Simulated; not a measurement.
**ZnO (zincite) under biaxial strain, [001] free**

How do the gap, the valleys and the masses of ZnO (zincite) change in a film strained to its substrate, grown along [001]? The cell was relaxed beforehand at this level; its volume lies 0.8 % under that of the starting entry.

Program: an electronic-structure code. Level of theory: DFT r2SCAN, scalar-relativistic, plane waves, PAW; PAW set soft_1. Results are calculated unless marked as measured.

### 1. Set-up

It takes space group P6_3mc (No. 186, hexagonal). The conventional cell has a = 3.235 Å, b = 3.235 Å, c = 5.211 Å, α = 90.00°, β = 90.00°, γ = 120.00°. Nearest to Zn lie 4 O at 1.97 to 1.98 Å. Nearest to O lie 4 Zn at 1.97 to 1.98 Å. Farther neighbours and most contacts between anions are not listed.

### 2. Tight relaxation

The runs that follow take small differences, which need a base closer to rest than an ordinary relaxation gives.

Input file input.yaml:

```yaml
crystal:
  lattice:
    - [3.2352092634, 0.0, 0.0]
    - [-1.6176046317, 2.8017734087, 0.0]
    - [0.0, 0.0, 5.2108005502]
  atoms:
    - { symbol: Zn, position: [0.3333333333, 0.6666666667, 0.4996591124] }
    - { symbol: Zn, position: [0.6666666667, 0.3333333333, -0.0003408876] }
    - { symbol: O, position: [0.6666666667, 0.3333333333, 0.3793508876] }
    - { symbol: O, position: [0.3333333333, 0.6666666667, 0.8793508876] }
kpoints:
  mp_grid: { grid: [9, 9, 4] }
hamiltonian:
  xc: r2scan
  pseudopotentials: { kind: paw, paw: { folder: soft_1 } }
scf:
  occupations: { method: fixed }
output:
  forces: true
  stress: true
  eigenvalues: true
basis:
  ecutwfc: 600.0
relax:
  adjacent_minimum: "off"
  f_tol: 0.001
  max_steps: 60
  cell: { stress_tol: 0.01 }
```

Launch:

```sh
$ dft run input.yaml --threads 4 --pin off --max-ram 9216MiB --backend cpu --events-out ev --progress --plain --runs-dir out
```

Numbers of over 12 decimals in the logs are rounded to 6 here.

What it wrote:

```text
Engine: dft, x86_64-unknown-linux-gnu
Pseudopotentials: kind: paw
Pseudopotential: Zn, paw, valence charge 12, recommended cutoff 500 eV (meta_gga), soft_1/Zn.paw
Pseudopotential: O, paw, valence charge 6, recommended cutoff 500 eV (meta_gga), soft_1/O.paw
Functional definition: r2SCAN
  parameter k0 = 0.174
  parameter k1 = 0.065
  parameter a1 = 4.9479
[...]
cell:  # Å, volume = 47.2324 Å³
    - [3.235209, 0.0, 0.0]
    - [-1.617605, 2.801773, 0.0]
    - [0.0, 0.0, 5.2108005502]
  atoms:
    - { symbol: Zn, position: [0.333333, 0.666667, 0.4996591124] }
    - { symbol: Zn, position: [0.666667, 0.333333, -0.0003408876] }
    - { symbol: O, position: [0.666667, 0.333333, 0.3793508876] }
    - { symbol: O, position: [0.333333, 0.666667, 0.8793508876] }
[key lines of the parts left out:]
SCF converged after 7 iterations
Free energy (F): -7789.874604 eV
Fermi energy:    6.918348 eV
P = ⅓ Tr σ = -0.0004 GPa (-0.004 kbar)
```

The job ended after 37 s (4 threads of Intel Xeon at 2.50GHz (Skylake/Cascade Lake), shared host; peak memory 0.49 GiB).

Little changed from the start: no atom moved by 0.005 Å and no cell edge by 0.1 %.

A gap read on the k-mesh alone can miss the band edges.

This step gave:

```
free energy                         : -7789.8746 eV
pressure                            : -4.15e-4 GPa
energy per atom                     : -1947.4687 eV
volume per atom                     : 11.81 Å³/atom
VBM k                               : 0, 0, 0
CBM k                               : 0, 0, 0
gap on the ground-state mesh        : 1.235 eV
direct gap on the ground-state mesh : 1.235 eV
```

### 3. Cell, strain +0 %

The free atoms are relaxed at fixed cell.

The unstrained member of the series.

Edit input.yaml of step 2 so:

```diff
@@ -16,3 +16,3 @@
 scf:
-  occupations: { method: fixed }
+  occupations: { method: gaussian, width: 0.02 }
 output:
@@ -27,2 +27 @@
   max_steps: 60
-  cell: { stress_tol: 0.01 }
```

What it wrote:

```text
[...]
--- Relaxed structure (2 steps of the walk, 2 accepted, 0 SCFs on fresh bases) ---
  F+E_penalty+E_count = -7789.87460361 eV   max|allowed force component| = 4.697e-5 eV/Å
  atoms:
    - { symbol: Zn, position: [0.333333, 0.666667, 0.4996591124] }
    - { symbol: Zn, position: [0.666667, 0.333333, -0.0003408876] }
    - { symbol: O, position: [0.666667, 0.333333, 0.3793508876] }
    - { symbol: O, position: [0.333333, 0.666667, 0.8793508876] }
[key lines of the parts left out:]
SCF converged after 2 iterations
Free energy (F): -7789.874604 eV
Fermi energy:    7.535829 eV
P = ⅓ Tr σ = -0.0004 GPa (-0.004 kbar)
```

The job ended after 39 s (4 threads; peak memory 0.5 GiB).

No atom moved by 0.005 Å in the relaxation.

The pressure is 0.00 GPa.

### 4. Band edges, strain +0 %

Central differences along 13 directions give the curvature at each extremum. Two step lengths are used, which the caption names.

input.yaml, the sections that differ from step 3:

```yaml
scf:
  occupations: { method: gaussian, width: 0.01 }
  n_extra_bands: 10
output:
  eigenvalues: true
  eigenstates:
    kpoints:
      - [0.0, 0.0, 0.0]
      - [0.004119196, -0.002059598, 0.0]
      - [0.0, 0.003567329, 0.0]
      - [0.0, 0.0, 0.006634597]
      - [0.002912712, 0.001066126, 0.0]
      - [0.002912712, -0.003978838, 0.0]
      - [0.002912712, -0.001456356, 0.004691369]
      - [0.002912712, -0.001456356, -0.004691369]
      [... 98 more points cut here ...]
checkpoint:
  read: start.run
  write: ck
  compress: false
  write_wavefunctions: false
  write_every: 100000
# crystal, kpoints, hamiltonian, basis: as in step 3
# relax: removed
```

What it wrote:

```text
[...]
Crystal: 4 atoms, lattice volume = 47.232 Å³
Basis set: ecut = 600 eV, 1581 PW (Γ), exchange–correlation on 108×108×180 points (64 copies of the dense FFT grid, shifted against one another)
Bands: 28, of which v1, the nominal top of the filled ones, is band 18 counted from 1 (17 counted from 0)
Symmetry: 12 space group operations
[...]
k-points: 36 of 324 (time reversal used)
[...]
--- Band table (eV; the first three rows and the last of 36) ---
  k-point 0: bands = [... 14 lower, 6.1035, 6.8214, 6.9184, 6.9184, 8.1531, 12.8012, 15.7489, 20.6898, ... 6 higher]
  k-point 1: bands = [... 14 lower, 6.2253, 6.2253, 6.8018, 6.8018, 9.2438, 12.2178, 16.2800, 20.0585, ... 6 higher]
  k-point 2: bands = [... 14 lower, 6.5162, 6.5162, 6.5162, 6.5162, 10.8542, 10.8542, 17.7577, 17.7577, ... 6 higher]
  k-point 35: bands = [... 14 lower, 4.1768, 4.1768, 5.6290, 5.6290, 15.4513, 15.4513, 15.6474, 15.6474, ... 6 higher]
[key lines of the parts left out:]
SCF converged after 3 iterations
Free energy (F): -7789.874604 eV
Fermi energy:    7.535752 eV
```

It took 25 s on 4 threads; peak memory 0.49 GiB.

Principal masses from central differences at 0.008 and 0.03 1/Å; none where several bands meet, where no mass tensor could be fitted or where the gap at the point is too small for a parabola. Band extrema:

```csv
band,point,k1,k2,k3,valleys in the zone,degeneracy,E - E_VBM (eV),direct gap there (eV),m1 (m_e),m2 (m_e),m3 (m_e),DOS mass of one valley (m_e),conductivity mass (m_e),non-parabolicity (1/eV)
conduction,Γ,0,0,0,1,1,1.235,1.235,0.188,0.189,0.189,0.188,0.188,-
valence,Γ,0,0,0,1,2,0,1.235,-,-,-,-,-,-
```

The gap is 1.235 eV.

### 5. Cell, strain -0.5 %

The strain in the plane is imposed. The free axis is adjusted in a few runs until its stress vanishes, with the ions relaxed where symmetry leaves them free; the last run is shown.

The cell differs from the one that the last finished run ended in (a 3.235 → 3.219 Å, b 3.235 → 3.219 Å, c 5.211 → 5.237 Å).

Input file input.yaml:

```yaml
crystal:
  lattice:
    - [3.2190332171, 0.0, 0.0]
    - [-1.6095166086, 2.7877645416, 0.0]
    - [0.0, 0.0, 5.2373903594]
  atoms:
    - { symbol: Zn, position: [0.3333333333, 0.6666666667, 0.4996591124] }
    - { symbol: Zn, position: [0.6666666667, 0.3333333333, -0.0003408876] }
    - { symbol: O, position: [0.6666666667, 0.3333333333, 0.3793508876] }
    - { symbol: O, position: [0.3333333333, 0.6666666667, 0.8793508876] }
kpoints:
  mp_grid: { grid: [9, 9, 4] }
hamiltonian:
  xc: r2scan
  pseudopotentials: { kind: paw, paw: { folder: soft_1 } }
scf:
  occupations: { method: gaussian, width: 0.02 }
output:
  forces: true
  stress: true
  eigenvalues: true
basis:
  ecutwfc: 600.0
relax:
  adjacent_minimum: "off"
  f_tol: 0.001
  max_steps: 60
```

What it wrote:

```text
[...]
Crystal: 4 atoms, lattice volume = 47.000 Å³
Basis set: ecut = 600 eV, 1557 PW (Γ), exchange–correlation on 108×108×180 points (64 copies of the dense FFT grid, shifted against one another)
Bands: 22, of which v1, the nominal top of the filled ones, is band 18 counted from 1 (17 counted from 0)
Symmetry: 12 space group operations
[...]
--- Relaxed structure (5 steps of the walk, 5 accepted, 0 SCFs on fresh bases) ---
  F+E_penalty+E_count = -7789.87295655 eV   max|allowed force component| = 1.570e-4 eV/Å
  atoms:
    - { symbol: Zn, position: [0.333333, 0.666667, 0.500979] }
    - { symbol: Zn, position: [0.666667, 0.333333, 0.000978511] }
    - { symbol: O, position: [0.666667, 0.333333, 0.378031] }
    - { symbol: O, position: [0.333333, 0.666667, 0.878031] }
[key lines of the parts left out:]
SCF converged after 2 iterations
Free energy (F): -7789.872957 eV
Fermi energy:    7.613058 eV
P = ⅓ Tr σ = 0.7423 GPa (7.423 kbar)
```

Elapsed: 49 s, on 4 threads; peak memory 0.5 GiB.

Step by step:

```csv
step,energy less that of the first step (eV),largest force component (eV/Å)
1,0.0000,0.0894
2,-0.0004,0.0739
3,-0.0012,0.0059
4,-0.0013,0.0002
5,-0.0013,0.0002
```

The run keeps the 12 symmetry operations that it works with, so distortions that break them were not tested.

Final coordinates:

```cif
data_structure
_symmetry_space_group_name_H-M 'P 1'
_symmetry_Int_Tables_number 1
_cell_length_a 3.2190
_cell_length_b 3.2190
_cell_length_c 5.2374
_cell_angle_alpha 90.000
_cell_angle_beta 90.000
_cell_angle_gamma 120.000
_cell_volume 47.00
loop_
_atom_site_label
_atom_site_type_symbol
_atom_site_fract_x
_atom_site_fract_y
_atom_site_fract_z
_atom_site_occupancy
Zn1 Zn 0.33333 0.66667 0.50098 1
Zn2 Zn 0.66667 0.33333 0.00098 1
O3 O 0.66667 0.33333 0.37803 1
O4 O 0.33333 0.66667 0.87803 1
```

With a free strain of +0.51 %, built into this cell, the stress on the free axis is gone.

### 6. Band edges, strain -0.5 %

Input file input.yaml:

```yaml
crystal:
  lattice:
    - [3.2190332171, 0.0, 0.0]
    - [-1.6095166086, 2.7877645416, 0.0]
    - [0.0, 0.0, 5.2373903594]
  atoms:
    - { symbol: Zn, position: [0.3333333333, 0.6666666667, 0.5009785105] }
    - { symbol: Zn, position: [0.6666666667, 0.3333333333, 0.0009785105] }
    - { symbol: O, position: [0.6666666667, 0.3333333333, 0.3780314895] }
    - { symbol: O, position: [0.3333333333, 0.6666666667, 0.8780314895] }
kpoints:
  mp_grid: { grid: [9, 9, 4] }
hamiltonian:
  xc: r2scan
  pseudopotentials: { kind: paw, paw: { folder: soft_1 } }
scf:
  occupations: { method: gaussian, width: 0.01 }
  n_extra_bands: 10
output:
  eigenvalues: true
  eigenstates:
    kpoints:
      - [0.0, 0.0, 0.0]
      - [0.0040986, -0.0020493, 0.0]
      - [0.0, 0.003549492, 0.0]
      - [0.0, 0.0, 0.006668453]
      - [0.002898148, 0.001060796, 0.0]
      - [0.002898148, -0.003958944, 0.0]
      - [0.002898148, -0.001449074, 0.004715308]
      - [0.002898148, -0.001449074, -0.004715308]
      [... 98 more points cut here ...]
basis:
  ecutwfc: 600.0
checkpoint:
  read: start.run
  write: ck
  compress: false
  write_wavefunctions: false
  write_every: 100000
```

What it wrote:

```text
[...]
Crystal: 4 atoms, lattice volume = 47.000 Å³
Basis set: ecut = 600 eV, 1557 PW (Γ), exchange–correlation on 108×108×180 points (64 copies of the dense FFT grid, shifted against one another)
Bands: 28, of which v1, the nominal top of the filled ones, is band 18 counted from 1 (17 counted from 0)
Symmetry: 12 space group operations
[...]
k-points: 36 of 324 (time reversal used)
[...]
--- Band table (eV; the first three rows and the last of 36) ---
  k-point 0: bands = [... 14 lower, 6.1791, 6.8962, 6.9984, 6.9984, 8.2275, 12.9408, 15.7579, 20.8925, ... 6 higher]
  k-point 1: bands = [... 14 lower, 6.3014, 6.3014, 6.8809, 6.8809, 9.3171, 12.3221, 16.3190, 20.0455, ... 6 higher]
  k-point 2: bands = [... 14 lower, 6.5936, 6.5936, 6.5936, 6.5936, 10.9301, 10.9301, 17.7994, 17.7994, ... 6 higher]
  k-point 35: bands = [... 14 lower, 4.2596, 4.2596, 5.6564, 5.6564, 15.5128, 15.5128, 15.7124, 15.7124, ... 6 higher]
[key lines of the parts left out:]
SCF converged after 3 iterations
Free energy (F): -7789.872957 eV
Fermi energy:    7.612980 eV
```

Wall time 18 s (4 threads); peak memory 0.5 GiB.

Principal masses from central differences at 0.008 and 0.03 1/Å; none where several bands meet, where no mass tensor could be fitted or where the gap at the point is too small for a parabola. Band extrema:

```csv
band,point,k1,k2,k3,valleys in the zone,degeneracy,E - E_VBM (eV),direct gap there (eV),m1 (m_e),m2 (m_e),m3 (m_e),DOS mass of one valley (m_e),conductivity mass (m_e),non-parabolicity (1/eV)
conduction,Γ,0,0,0,1,1,1.229,1.229,0.186,0.191,0.191,0.189,0.189,-
valence,Γ,0,0,0,1,2,0,1.229,-,-,-,-,-,-
```

The gap is 1.229 eV, -6 meV against the first member of the series.

### 7. Cell, strain +0.5 %

The cell differs from the one that the last finished run ended in (a 3.219 → 3.251 Å, b 3.219 → 3.251 Å, c 5.237 → 5.184 Å).

Input file input.yaml:

```yaml
crystal:
  lattice:
    - [3.2513853097, 0.0, 0.0]
    - [-1.6256926549, 2.8157822757, 0.0]
    - [0.0, 0.0, 5.184210741]
  atoms:
    - { symbol: Zn, position: [0.3333333333, 0.6666666667, 0.4996591124] }
    - { symbol: Zn, position: [0.6666666667, 0.3333333333, -0.0003408876] }
    - { symbol: O, position: [0.6666666667, 0.3333333333, 0.3793508876] }
    - { symbol: O, position: [0.3333333333, 0.6666666667, 0.8793508876] }
kpoints:
  mp_grid: { grid: [9, 9, 4] }
hamiltonian:
  xc: r2scan
  pseudopotentials: { kind: paw, paw: { folder: soft_1 } }
scf:
  occupations: { method: gaussian, width: 0.02 }
output:
  forces: true
  stress: true
  eigenvalues: true
basis:
  ecutwfc: 600.0
relax:
  adjacent_minimum: "off"
  f_tol: 0.001
  max_steps: 60
```

What it wrote:

```text
[...]
Crystal: 4 atoms, lattice volume = 47.462 Å³
Basis set: ecut = 600 eV, 1605 PW (Γ), exchange–correlation on 108×108×180 points (64 copies of the dense FFT grid, shifted against one another)
Bands: 22, of which v1, the nominal top of the filled ones, is band 18 counted from 1 (17 counted from 0)
Symmetry: 12 space group operations
[...]
--- Relaxed structure (4 steps of the walk, 4 accepted, 0 SCFs on fresh bases) ---
  F+E_penalty+E_count = -7789.87297029 eV   max|allowed force component| = 5.092e-4 eV/Å
  atoms:
    - { symbol: Zn, position: [0.333333, 0.666667, 0.498332] }
    - { symbol: Zn, position: [0.666667, 0.333333, -0.00166785] }
    - { symbol: O, position: [0.666667, 0.333333, 0.380678] }
    - { symbol: O, position: [0.333333, 0.666667, 0.880678] }
[key lines of the parts left out:]
SCF converged after 2 iterations
Free energy (F): -7789.872970 eV
Fermi energy:    7.458986 eV
P = ⅓ Tr σ = -0.7412 GPa (-7.412 kbar)
```

Elapsed: 48 s, on 4 threads; peak memory 0.5 GiB.

Step by step:

```csv
step,energy less that of the first step (eV),largest force component (eV/Å)
1,0.0000,0.0908
2,-0.0004,0.0737
3,-0.0012,0.0005
4,-0.0012,0.0005
```

Forces are held to the 12 operations that the run works with; a distortion that breaks them can't arise in this run.

Final coordinates:

```xyz
4
Lattice="3.2514 0.0000 0.0000 -1.6257 2.8158 0.0000 0.0000 0.0000 5.1842" Properties=species:S:1:pos:R:3 pbc="T T T"
Zn    0.0000    1.8772    2.5835
Zn    1.6257    0.9386   -0.0086
O     1.6257    0.9386    1.9735
O     0.0000    1.8772    4.5656
```

With a free strain of -0.51 %, built into this cell, the stress on the free axis is gone.

### 8. Band edges, strain +0.5 %

Input file input.yaml:

```yaml
crystal:
  lattice:
    - [3.2513853097, 0.0, 0.0]
    - [-1.6256926549, 2.8157822757, 0.0]
    - [0.0, 0.0, 5.184210741]
  atoms:
    - { symbol: Zn, position: [0.3333333333, 0.6666666667, 0.4983321473] }
    - { symbol: Zn, position: [0.6666666667, 0.3333333333, -0.0016678527] }
    - { symbol: O, position: [0.6666666667, 0.3333333333, 0.3806778527] }
    - { symbol: O, position: [0.3333333333, 0.6666666667, 0.8806778527] }
kpoints:
  mp_grid: { grid: [9, 9, 4] }
hamiltonian:
  xc: r2scan
  pseudopotentials: { kind: paw, paw: { folder: soft_1 } }
scf:
  occupations: { method: gaussian, width: 0.01 }
  n_extra_bands: 10
output:
  eigenvalues: true
  eigenstates:
    kpoints:
      - [0.0, 0.0, 0.0]
      - [0.004139792, -0.002069896, 0.0]
      - [0.0, 0.003585165, 0.0]
      - [0.0, 0.0, 0.006600742]
      - [0.002927275, 0.001071457, 0.0]
      - [0.002927275, -0.003998732, 0.0]
      - [0.002927275, -0.001463638, 0.00466743]
      - [0.002927275, -0.001463638, -0.00466743]
      [... 98 more points cut here ...]
basis:
  ecutwfc: 600.0
checkpoint:
  read: start.run
  write: ck
  compress: false
  write_wavefunctions: false
  write_every: 100000
```

What it wrote:

```text
[...]
Crystal: 4 atoms, lattice volume = 47.462 Å³
Basis set: ecut = 600 eV, 1605 PW (Γ), exchange–correlation on 108×108×180 points (64 copies of the dense FFT grid, shifted against one another)
Bands: 28, of which v1, the nominal top of the filled ones, is band 18 counted from 1 (17 counted from 0)
Symmetry: 12 space group operations
[...]
k-points: 36 of 324 (time reversal used)
[...]
--- Band table (eV; the first three rows and the last of 36) ---
  k-point 0: bands = [... 14 lower, 6.0285, 6.7456, 6.8392, 6.8392, 8.0786, 12.6646, 15.7415, 20.4910, ... 6 higher]
  k-point 1: bands = [... 14 lower, 6.1499, 6.1499, 6.7237, 6.7237, 9.1715, 12.1153, 16.2438, 20.0752, ... 6 higher]
  k-point 2: bands = [... 14 lower, 6.4398, 6.4398, 6.4398, 6.4398, 10.7801, 10.7801, 17.7193, 17.7193, ... 6 higher]
  k-point 35: bands = [... 14 lower, 4.0959, 4.0959, 5.6042, 5.6042, 15.3891, 15.3891, 15.5825, 15.5825, ... 6 higher]
[key lines of the parts left out:]
SCF converged after 3 iterations
Free energy (F): -7789.872970 eV
Fermi energy:    7.458908 eV
```

Run time: 24 s. Hardware: 4 threads; peak memory 0.5 GiB.

Principal masses from central differences at 0.008 and 0.03 1/Å; none where several bands meet, where no mass tensor could be fitted or where the gap at the point is too small for a parabola. Band extrema:

```csv
band,point,k1,k2,k3,valleys in the zone,degeneracy,E - E_VBM (eV),direct gap there (eV),m1 (m_e),m2 (m_e),m3 (m_e),DOS mass of one valley (m_e),conductivity mass (m_e),non-parabolicity (1/eV)
conduction,Γ,0,0,0,1,1,1.239,1.239,0.186,0.187,0.189,0.187,0.187,-
valence,Γ,0,0,0,1,2,0,1.239,-,-,-,-,-,-
```

The gap is 1.239 eV, +5 meV against the first member of the series.

(Part 1 of 3 ends here.)

[Launcher and loader lines and one remark on files are left out of these logs.]

[Logs are printed without paths, hosts, clocks, repeated set-up lines and the standing remarks that a program may print on its own settings, such as how far it seeks lower states.]

[Hosts, paths, dates, database ids (printed as entryN), source tags and the programs' standing remarks are cut or masked in the printed files.]
